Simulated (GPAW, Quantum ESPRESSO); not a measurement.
# O K-edge XANES of KClO3 (R3m)

Aim: the O K edge of KClO3 (R3m) by two routes, a Lanczos recursion (XSpectra) and a sum over empty bands (GPAW), to see which features are robust.

Main program and level: Quantum ESPRESSO 7.5; core-hole supercells, plane-wave PAW LDA (first program; GPAW 26.7.0 follows as the second).

### 1. Set-up

The structure is trigonal, space group R3m (No. 160). The conventional cell has a = 5.824 Å, b = 5.824 Å, c = 9.105 Å, α = 90.00°, β = 90.00°, γ = 120.00°. Nearest to K lie 9 O at 2.92 to 3.06 Å. Cl has 3 O at 1.51 Å nearest. Nearest to O lie 1 Cl at 1.51 Å and 3 K at 2.92 to 3.06 Å. Farther neighbours and most contacts between anions are not listed.

### 2. The field without a hole (Quantum ESPRESSO)

A plain self-consistent run shows whether there is a gap, which decides the set-up of the core-hole run.

Input file scf.in:

```
&control
   calculation='scf', prefix='x', pseudo_dir='../pp', outdir='tmp', tprnfor=.true.
/
&system
   ibrav=0, nat=5, ntyp=4, nbnd=21
   ecutwfc=50, ecutrho=360
   occupations='smearing', smearing='mv', degauss=0.015
/
&electrons
   conv_thr=5.0e-08, electron_maxstep=120
   mixing_beta=0.5
/
ATOMIC_SPECIES
K 1.0 K.lda-spn-kjpaw.UPF
Cl 1.0 Cl.lda-nl-kjpaw.UPF
O3 1.0 O.lda-n-kjpaw.UPF
O 1.0 O.lda-n-kjpaw.UPF
CELL_PARAMETERS angstrom
  2.91200820 1.68124872 3.03490340
  -2.91200820 1.68124872 3.03490340
  0.00000000 -3.36249744 3.03490340
ATOMIC_POSITIONS crystal
K    0.98146300 0.98146300 0.98146300
Cl   0.48913600 0.48913600 0.48913600
O3   0.41275200 0.41275200 0.82886100
O    0.41275200 0.82886100 0.41275200
O    0.82886100 0.41275200 0.41275200
K_POINTS automatic
6 6 6 0 0 0
```

Input file K.lda-spn-kjpaw.ld1.in:

```
&input
   title='K', zed=19., rel=1, iswitch=3, dft='PZ',
   config='[Ar] 4s1 4p0 3d-1'
/
&inputp
   file_pseudopw='K.lda-spn-kjpaw.UPF', author='',
   lpaw=.true.,
   pseudotype=3,
   lloc=-1,
   rcloc=1.5,
   which_augfun='PSQ',
   rmatch_augfun_nc=.true.,
   nlcc=.true.,
   new_core_ps=.true.,
   rcore=1.0,
   tm=.true.,
   lgipaw_reconstruction=.true., use_paw_as_gipaw=.true.
/
6
3S  1  0  2.00  0.00  1.20  1.30  0.0
4S  2  0  1.00  0.00  1.20  1.30  0.0
3P  2  1  6.00  0.00  1.40  1.60  0.0
4P  3  1  0.00  0.00  1.40  1.60  0.0
3D  3  2  0.00  0.05  1.20  1.70  0.0
3D  3  2  0.00  1.00  1.20  1.70  0.0
```

Input file Cl.lda-nl-kjpaw.ld1.in:

```
&input
   title='Cl', zed=17., rel=1, iswitch=3, dft='PZ',
   config='[Ne] 3s2 3p5 3d-1'
/
&inputp
   file_pseudopw='Cl.lda-nl-kjpaw.UPF', author='',
   lpaw=.true.,
   pseudotype=3,
   lloc=2,
   which_augfun='PSQ',
   rmatch_augfun_nc=.true.,
   nlcc=.true.,
   new_core_ps=.true.,
   rcore=1.3,
   tm=.true.,
   lgipaw_reconstruction=.true., use_paw_as_gipaw=.true.
/
5
3S  1  0  2.00  0.00  1.20  1.30  0.0
3S  1  0  0.00  6.20  1.20  1.30  0.0
3P  2  1  5.00  0.00  1.30  1.60  0.0
3P  2  1  0.00  3.20  1.30  1.60  0.0
3D  3  2  0.00  1.50  1.10  1.10  0.0
```

Input file O.lda-n-kjpaw.ld1.in:

```
&input
   title='O', zed=8., rel=1, iswitch=3, dft='PZ',
   config='[He] 2s2 2p4'
/
&inputp
   file_pseudopw='O.lda-n-kjpaw.UPF', author='',
   lpaw=.true.,
   pseudotype=3,
   lloc=-1,
   rcloc=1.1,
   which_augfun='PSQ',
   rmatch_augfun_nc=.true.,
   nlcc=.true.,
   new_core_ps=.true.,
   rcore=0.7,
   tm=.true.,
   lgipaw_reconstruction=.true., use_paw_as_gipaw=.true.
/
4
2S  1  0  2.00  0.00  1.00  1.30  0.0
2S  1  0  0.00  1.00  1.00  1.30  0.0
2P  2  1  4.00  0.00  0.90  1.35  0.0
2P  2  1  0.00  0.05  0.90  1.35  0.0
```

Command:

```sh
$ OMP_NUM_THREADS=1 mpirun --oversubscribe --bind-to none -np 8 pw.x -nk 8 -in scf.in > scf.out
```

Log:

```text
     [... banner and references ...]
using ibrav=0 with symmetry is DISCOURAGED, use correct ibrav instead

     G-vector sticks info
     --------------------

     Using Slab Decomposition

     bravais-lattice index     =            0
     lattice parameter (alat)  =       8.5597  a.u.
     unit-cell volume          =     601.6131 (a.u.)^3
     number of atoms/cell      =            5
     number of atomic types    =            4
     number of electrons       =        34.00
     number of Kohn-Sham states=           21
     kinetic-energy cutoff     =      50.0000  Ry
     charge density cutoff     =     360.0000  Ry
     scf convergence threshold =      5.0E-08
     mixing beta               =       0.5000
     number of iterations used =            8  plain     mixing
     Exchange-correlation= SLA  PZ   NOGX NOGC
                           (   1   1   0   0   0   0   0)

     celldm(1)=   8.559652  celldm(2)=   0.000000  celldm(3)=   0.000000
     celldm(4)=   0.000000  celldm(5)=   0.000000  celldm(6)=   0.000000

     crystal axes: (cart. coord. in units of alat)
               a(1) = (   0.642888   0.371172   0.670020 )
               a(2) = (  -0.642888   0.371172   0.670020 )
               a(3) = (   0.000000  -0.742343   0.670020 )

     reciprocal axes: (cart. coord. in units 2 pi/alat)
               b(1) = (  0.777740  0.449029  0.497498 )
               b(2) = ( -0.777740  0.449029  0.497498 )
               b(3) = (  0.000000 -0.898057  0.497498 )

     ../pp/K.lda-spn-kjpaw.UPF
     Pseudo is Projector augmented-wave + core cor, Zval =  9.0
     Shape of augmentation charge: PSQ
     Using radial grid of 1165 points,  6 beta functions with:
                l(1) =   0
                l(2) =   0
                l(3) =   1
                l(4) =   1
                l(5) =   2
[...]
Q(r) pseudized with 0 coefficients

     PseudoPot. #2 for Cl:     Pseudo is Projector augmented-wave + core cor, Zval =  7.0

     ../pp/O.lda-n-kjpaw.UPF
     Pseudo is Projector augmented-wave + core cor, Zval =  6.0
     Shape of augmentation charge: PSQ
     Using radial grid of 1095 points,  4 beta functions with:
[...]
Q(r) pseudized with 0 coefficients

     ../pp/O.lda-n-kjpaw.UPF
     Pseudo is Projector augmented-wave + core cor, Zval =  6.0
     Shape of augmentation charge: PSQ
     Using radial grid of 1095 points,  4 beta functions with:
[...]
l(2) =   0
                l(3) =   1
                l(4) =   1
     Q(r) pseudized with 0 coefficients

     atomic species   valence    mass     pseudopotential
     K                 9.00     1.00000     K ( 1.00)
     Cl                7.00     1.00000     Cl( 1.00)
     O3                6.00     1.00000     O ( 1.00)
     O                 6.00     1.00000     O ( 1.00)

      2 Sym. Ops. (no inversion) found

   Cartesian axes

     site n.     atom                  positions (alat units)
         1        K      tau(   1) = (   0.0000000   0.0000000   1.9727990  )
         2        Cl     tau(   2) = (   0.0000000  -0.0000000   0.9831924  )
         3        O3     tau(   3) = (  -0.0000000  -0.3088957   1.1084573  )
         4        O      tau(   4) = (  -0.2675115   0.1544478   1.1084573  )
         5        O      tau(   5) = (   0.2675115   0.1544478   1.1084573  )

     number of k points=    68  Marzari-Vanderbilt smearing, width (Ry)=  0.0150
                       cart. coord. in units 2pi/alat
        k(    1) = (   0.0000000   0.0000000   0.0000000), wk =   0.0092593
        k(    2) = (   0.0000000  -0.1496762   0.0829163), wk =   0.0185185
        k(    3) = (   0.0000000  -0.2993524   0.1658326), wk =   0.0185185
        k(    4) = (   0.0000000   0.4490286  -0.2487489), wk =   0.0092593
        k(    5) = (  -0.1296234  -0.0748381   0.1658326), wk =   0.0370370
[...]
k =-0.0000 0.1497 0.1658 (  3605 PWs)   bands (ev):

[...]
k = 0.2592 0.0000 0.2487 (  3600 PWs)   bands (ev):

[...]
k =-0.1296 0.2245 0.2487 (  3600 PWs)   bands (ev):

[...]
k =-0.3889-0.3742-0.1658 (  3588 PWs)   bands (ev):

[...]
k = 0.5185-0.1497-0.1658 (  3588 PWs)   bands (ev):

[...]
k =-0.2592-0.2994-0.0829 (  3596 PWs)   bands (ev):

[...]
k = 0.3889-0.0748-0.0829 (  3596 PWs)   bands (ev):

[...]
k = 0.2592-0.0000 0.0000 (  3597 PWs)   bands (ev):

[...]
k =-0.0000 0.2994 0.3317 (  3586 PWs)   bands (ev):

[...]
k =-0.3889-0.5239-0.0829 (  3589 PWs)   bands (ev):

[...]
k = 0.6481-0.0748-0.0829 (  3589 PWs)   bands (ev):

[...]
k = 0.5185-0.0000-0.0000 (  3580 PWs)   bands (ev):

[...]
k =-0.0000-0.4490-0.4975 (  3596 PWs)   bands (ev):

[...]
k = 0.1296 0.0748 0.3317 (  3599 PWs)   bands (ev):

[...]
k =-0.5185-0.2994-0.0829 (  3581 PWs)   bands (ev):

[...]
k =-0.3889-0.2245 0.0000 (  3595 PWs)   bands (ev):

[...]
k =-0.2592-0.1497 0.0829 (  3600 PWs)   bands (ev):

[...]
k = 0.0000 0.1497 0.4146 (  3601 PWs)   bands (ev):

[...]
k =-0.5185-0.4490-0.0000 (  3581 PWs)   bands (ev):

[...]
k = 0.6481-0.2245-0.0000 (  3581 PWs)   bands (ev):

[...]
k =-0.3889-0.3742 0.0829 (  3589 PWs)   bands (ev):

[...]
k = 0.5185-0.1497 0.0829 (  3589 PWs)   bands (ev):

[...]
k =-0.2592-0.2994 0.1658 (  3592 PWs)   bands (ev):

[...]
k = 0.3889-0.0748 0.1658 (  3592 PWs)   bands (ev):

[...]
k =-0.0000-0.5987-0.4146 (  3585 PWs)   bands (ev):

[...]
k =-0.3889 0.3742-0.3317 (  3586 PWs)   bands (ev):

[...]
k =-0.1296-0.5239-0.3317 (  3586 PWs)   bands (ev):

[...]
k =-0.2592 0.4490-0.2487 (  3604 PWs)   bands (ev):

[...]
k = 0.0000-0.4490-0.2487 (  3577 PWs)   bands (ev):

[...]
k =-0.6481-0.3742 0.0829 (  3588 PWs)   bands (ev):

[...]
k =-0.5185-0.2994 0.1658 (  3584 PWs)   bands (ev):

[...]
1.6559   7.1746   7.4150   8.2971   9.5754

          k = 0.0000-0.7484-0.3317 (  3586 PWs)   bands (ev):

[...]
-4.8119  -4.4731  -4.3855  -1.0046  -0.9460   0.5615   0.6470   1.4776
     1.7341   6.9661   7.0183   7.7656   9.7823

          k =-0.5185 0.4490-0.2487 (  3584 PWs)   bands (ev):

   -25.4338 -22.1160 -16.9841 -16.9755  -9.3551  -9.1737  -9.1607  -8.8299
    -4.8697  -4.4948  -4.4078  -1.0663  -0.9264   0.4633   0.5933   1.3925
     1.7100   7.0762   7.2117   8.1394   9.7284

     the Fermi energy is     4.5277 ev

!    total energy              =    -308.50923874 Ry
     total all-electron energy =     -2570.251588 Ry
     estimated scf accuracy    <       0.00000002 Ry
     smearing contrib. (-TS)   =      -0.00000000 Ry
     internal energy E=F+TS    =    -308.50923874 Ry

     The total energy is F=E-TS. E is the sum of the following terms:
     one-electron contribution =     -86.81316700 Ry
     hartree contribution      =      59.00338846 Ry
     xc contribution           =     -39.96479168 Ry
     ewald contribution        =    -115.32833659 Ry
     one-center paw contrib.   =    -125.40633192 Ry

     convergence has been achieved in  12 iterations

     Forces acting on atoms (cartesian axes, Ry/au):

     atom    1 type  1   force =     0.00000000   -0.00000070    0.00495663
     atom    2 type  2   force =    -0.00000000    0.00000142   -0.00715441
     atom    3 type  3   force =     0.00000000    0.00055069    0.00073269
     atom    4 type  4   force =     0.00047557   -0.00027571    0.00073255
     atom    5 type  4   force =    -0.00047557   -0.00027571    0.00073255

     Total force =     0.008847     Total SCF correction =     0.000260

     XML data file, charge density, pseudopotentials, collected wavefunctions

=------------------------------------------------------------------------------=
   JOB DONE.
=------------------------------------------------------------------------------=
```

Elapsed: 15 s, on 8 MPI ranks of Arm Neoverse V2, shared host; peak memory 0.12 GiB.

Absorbing atoms carry a label of their own (element plus a letter or digit), as the spectrum program needs them as separate species.

The mesh shows a gap of 5.08 eV, so the hole is first treated in a charged cell, without the excited electron.

### 3. Spectrum without a core hole, O atom 3 (Quantum ESPRESSO)

This cheap baseline ignores the attraction of the hole: it shows the absorber's empty states as they are in the ground state.

The absorber has 1 Cl at 1.51 Å (terminal, site symmetry m).

Input file xspectra.in:

```
&input_xspectra
   calculation='xanes_dipole', edge='K'
   prefix='x', outdir='tmp', xiabs=3, xe0=4.3237
   xonly_plot=.false., x_save_file='xanes.sav'
   xniter=3000, xcheck_conv=20, xerror=0.005
   xcoordcrys=.false., xepsilon(1)=1, xepsilon(2)=0, xepsilon(3)=0
/
&plot
   xnepoint=413, xemin=-10, xemax=45, terminator=.true., cut_occ_states=.true.
   xgamma=0.4
/
&pseudos
   filecore='../O.wfc'
/
&cut_occ
   cut_desmooth=0.1, cut_stepl=0.05, cut_stepu=0.05, cut_ierror=1e-5
/
5 5 5 0 0 0
```

Command:

```sh
$ OMP_NUM_THREADS=1 mpirun --oversubscribe --bind-to none -np 8 xspectra.x -nk 8 -in xspectra.in > xspectra.out
```

Log:

```text
     [... banner and references ...]
Reading input_file

     calculation: xanes_dipole

     xepsilon  [cartesian coordinates]:   1.000000   0.000000   0.000000

     xonly_plot: FALSE
        => complete calculation: Lanczos + spectrum plot

     filecore (core-wavefunction file): ../O.wfc

     main plot parameters:
        cut_occ_states: TRUE
        gamma_mode:  constant
        -> using xgamma [eV]:  0.40
        xemin [eV]: -10.00
        xemax [eV]:  45.00
        xnepoint:  413
        xe0 [eV]:   4.323700 (energy zero read in input file)

[...]
Results of STEP 1 successfully written in x_save_file
     x_save_file name:
     ->  xanes.sav
     x_save_file version:  2

     ... End STEP 1 ...

     ... Begin STEP 2 ...

     The spectrum is calculated using the following parameters:
        xe0 [eV]:    4.3237
        the occupied states are elimintate from the spectrum
        xemin [eV]: -10.00
        xemax [eV]:  45.00
        xnepoint:  413
        constant broadening parameter [eV]:    0.400
        Core level energy [eV]:  -543.1
         (from electron binding energy of neutral atoms in X-ray data booklet)

     Cross-section successfully written in xanes.dat

     ... End STEP 2 ...

                                END JOB XSpectra
```

Elapsed: 41 s, on 8 MPI ranks; peak memory 0.1 GiB.

The O K spectrum, O atom 3, no core hole (energy from the lowest empty level; intensity scaled to a mean of 1 over the first 20 eV; the points at xe0, where the cut of filled states can leave a spike, are interpolated; polarised curves are means over the symmetry-equivalent atoms):

```tsv
E (eV)	isotropic	ε ⊥ c	ε ∥ c
-2.0	0.12	0.12	0.11
-1.5	0.17	0.17	0.16
-1.0	0.26	0.26	0.25
-0.5	0.47	0.46	0.48
0.0	1.13	1.08	1.22
0.5	2.35	2.25	2.54
1.0	2.56	2.59	2.48
1.5	2.75	3.11	2.02
2.0	2.54	3.14	1.33
2.5	1.43	1.62	1.03
3.0	0.89	0.96	0.73
3.5	0.96	1.10	0.70
4.0	0.99	1.17	0.63
4.5	1.06	1.29	0.60
5.0	1.35	1.66	0.73
5.5	1.05	1.28	0.59
6.0	0.72	0.85	0.45
6.5	0.75	0.86	0.52
7.0	0.79	0.84	0.70
7.5	0.87	0.85	0.91
8.0	0.75	0.71	0.82
8.5	0.66	0.64	0.69
9.0	0.79	0.78	0.80
9.5	1.11	1.14	1.06
10.0	1.09	1.08	1.10
10.5	0.98	0.88	1.18
11.0	0.93	0.78	1.24
11.5	0.87	0.70	1.20
12.0	0.72	0.62	0.92
12.5	0.59	0.58	0.60
13.0	0.61	0.64	0.54
13.5	0.58	0.61	0.51
14.0	0.59	0.65	0.46
14.5	0.60	0.66	0.48
15.0	0.56	0.63	0.41
15.5	0.69	0.77	0.52
16.0	0.64	0.67	0.58
16.5	0.62	0.60	0.67
17.0	0.66	0.60	0.78
17.5	0.75	0.66	0.94
18.0	0.79	0.71	0.94
18.5	0.77	0.74	0.83
19.0	0.76	0.77	0.73
19.5	0.82	0.85	0.74
20.0	0.78	0.78	0.76
20.5	0.78	0.78	0.76
21.0	0.89	0.90	0.86
21.5	0.86	0.85	0.89
22.0	0.76	0.75	0.78
22.5	0.68	0.68	0.68
23.0	0.64	0.66	0.60
23.5	0.63	0.64	0.62
24.0	0.56	0.56	0.55
24.5	0.53	0.53	0.52
25.0	0.51	0.55	0.43
25.5	0.54	0.60	0.43
26.0	0.55	0.61	0.44
26.5	0.51	0.54	0.44
27.0	0.50	0.52	0.45
27.5	0.56	0.57	0.52
28.0	0.55	0.56	0.53
28.5	0.56	0.57	0.54
29.0	0.54	0.56	0.51
29.5	0.52	0.56	0.45
30.0	0.47	0.50	0.43
30.5	0.46	0.48	0.43
31.0	0.47	0.47	0.46
31.5	0.46	0.46	0.46
32.0	0.46	0.46	0.45
```

Main maxima below 24 eV (height): 1.6 eV (2.79), 3.7 eV (1.03), 5.1 eV (1.37), 7.5 eV (0.87), 9.8 eV (1.17) and 21.1 eV (0.90). A K edge sees empty p states on the absorber.

### 4. Another broadening

The final state's lifetime shortens with energy, so measured features broaden above the edge; the saved Lanczos coefficients are redrawn with a width that grows.

Input file xspectra_plot.in:

```
&input_xspectra
   calculation='xanes_dipole', edge='K'
   prefix='x', outdir='tmp', xiabs=3, xe0=4.3237
   xonly_plot=.true., x_save_file='xanes.sav'
   xniter=3000, xcheck_conv=20, xerror=0.005
   xcoordcrys=.false., xepsilon(1)=1, xepsilon(2)=0, xepsilon(3)=0
/
&plot
   xnepoint=413, xemin=-10, xemax=45, terminator=.true., cut_occ_states=.true.
   gamma_mode='variable', gamma_energy(1)=4, gamma_energy(2)=25, gamma_value(1)=0.3, gamma_value(2)=2.5
/
&pseudos
   filecore='../O.wfc'
/
&cut_occ
   cut_desmooth=0.1, cut_stepl=0.05, cut_stepu=0.05, cut_ierror=1e-5
/
5 5 5 0 0 0
```

Command:

```sh
$ OMP_NUM_THREADS=1 xspectra.x -in xspectra_plot.in > xspectra_plot.out
```

Log:

```text
     [... banner and references ...]
Reading input_file
     -------------------------------------------------------------------------

     calculation: xanes_dipole

     xonly_plot: TRUE
        => only the spectrum plot

     main plot parameters:
        cut_occ_states: TRUE
        gamma_mode:  variable
        -> first, constant up to point ( 4.00, 0.30) [eV]
        -> then, linear up to point (25.00, 2.50) [eV]
        -> finally, constant up to xemax
        xemin [eV]: -10.00
        xemax [eV]:  45.00
        xnepoint:  413
[...]
xemin [eV]: -10.00
        xemax [eV]:  45.00
        xnepoint:  413
        energy-dependent broadening parameter:
         -> first, constant up to point ( 4.00, 0.30) [eV]
         -> then, linear up to point (25.00, 2.50) [eV]
         -> finally, constant up to xemax
        Core level energy [eV]:  -543.1
         (from electron binding energy of neutral atoms in X-ray data booklet)

     Cross-section successfully written in xanes.dat

     -------------------------------------------------------------------------
                                END JOB XSpectra
     -------------------------------------------------------------------------
[key lines of the parts left out:]
Fermi level [eV]:   1.7819
```

It took 5.3 s on 1 MPI rank; peak memory 0.05 GiB.

With a Lorentzian half width 0.3 eV up to 4 eV, rising linearly to 2.5 eV at 25 eV (counted from xe0, 2.5 eV below the zero used here), the maxima are 0.5 eV (2.70), 1.6 eV (2.95), 4.9 eV (1.16), 9.9 eV (0.90) and 19.5 eV (0.70).

### 5. Supercell without a hole, the energy reference (Quantum ESPRESSO)

The photon energy needs a difference of total energies, so the cell and mesh of the coming hole run are first run without a hole.

Input file scf.in:

```
&control
   calculation='scf', prefix='x', pseudo_dir='../pp', outdir='tmp', tprnfor=.true.
/
&system
   ibrav=0, nat=20, ntyp=3, nbnd=72
   ecutwfc=50, ecutrho=360
   occupations='fixed'
/
&electrons
   conv_thr=2.0e-07, electron_maxstep=120
   mixing_beta=0.5
/
ATOMIC_SPECIES
K 1.0 K.lda-spn-kjpaw.UPF
Cl 1.0 Cl.lda-nl-kjpaw.UPF
O 1.0 O.lda-n-kjpaw.UPF
CELL_PARAMETERS angstrom
  -5.82401640 -3.36249744 3.03490340
  5.82401640 -3.36249744 3.03490340
  0.00000000 6.72499487 3.03490340
ATOMIC_POSITIONS crystal
K    0.98146300 0.98146300 0.98146300
K    0.48146300 0.48146300 0.98146300
K    0.48146300 0.98146300 0.48146300
K    0.98146300 0.48146300 0.48146300
Cl   0.48913600 0.48913600 0.48913600
Cl   0.98913600 0.98913600 0.48913600
Cl   0.98913600 0.48913600 0.98913600
Cl   0.48913600 0.98913600 0.98913600
O    0.62080650 0.62080650 0.41275200
O    0.12080650 0.12080650 0.41275200
O    0.12080650 0.62080650 0.91275200
O    0.62080650 0.12080650 0.91275200
O    0.62080650 0.41275200 0.62080650
O    0.12080650 0.91275200 0.62080650
O    0.12080650 0.41275200 0.12080650
O    0.62080650 0.91275200 0.12080650
O    0.41275200 0.62080650 0.62080650
O    0.91275200 0.12080650 0.62080650
O    0.91275200 0.62080650 0.12080650
O    0.41275200 0.12080650 0.12080650
K_POINTS automatic
3 3 3 0 0 0
```

Command:

```sh
$ OMP_NUM_THREADS=1 mpirun --oversubscribe --bind-to none -np 8 pw.x -nk 4 -in scf.in > scf.out
```

Log:

```text
     [... banner and references ...]
[banner, memory and clock lines left out]
Found identity + ( -0.5000 -0.5000  0.0000) symmetry
     This is a supercell, fractional translations are disabled
     using ibrav=0 with symmetry is DISCOURAGED, use correct ibrav instead

     bravais-lattice index     =            0
     lattice parameter (alat)  =      13.9426  a.u.
     unit-cell volume          =    2406.4524 (a.u.)^3
     number of atoms/cell      =           20
[...]
Forces acting on atoms (cartesian axes, Ry/au):

     atom    1 type  1   force =    -0.00000000   -0.00000000    0.00496296
     atom    2 type  1   force =    -0.00000000   -0.00000026    0.00496589
     atom    3 type  1   force =    -0.00000023    0.00000013    0.00496589
[...]
atom   19 type  3   force =    -0.00044826   -0.00025701    0.00073984
     atom   20 type  3   force =    -0.00045123   -0.00026052    0.00073782

     Total force =     0.017741     Total SCF correction =     0.000305

     XML data file, charge density, pseudopotentials, collected wavefunctions
[key lines of the parts left out:]
!    total energy              =   -1234.03688964 Ry
convergence has been achieved in  16 iterations
```

Run time: 48 s. Hardware: 8 MPI ranks; peak memory 0.29 GiB.

Reference energy: -139880.217 eV with the cores included.

(Continued in part 2 of 6.)

[Banner, clock and machine lines of the logs are left out without a mark of their own.]

[Logs are printed without paths, hosts, clocks, repeated set-up lines and the standing remarks that a program may print on its own settings, such as how far it seeks lower states.]

[Hosts, paths, dates, database ids (printed as entryN), source tags and the programs' standing remarks are cut or masked in the printed files.]

[Lists of maxima count a maximum above −3 eV only where it reaches 4 % of the highest in the window and stands out from its surroundings by 2 % of it (1.5 % where it reaches 55 %); shoulders and weaker maxima are passed over, and of the rest the first, up to two pre-edge ones and the few strongest are named.]
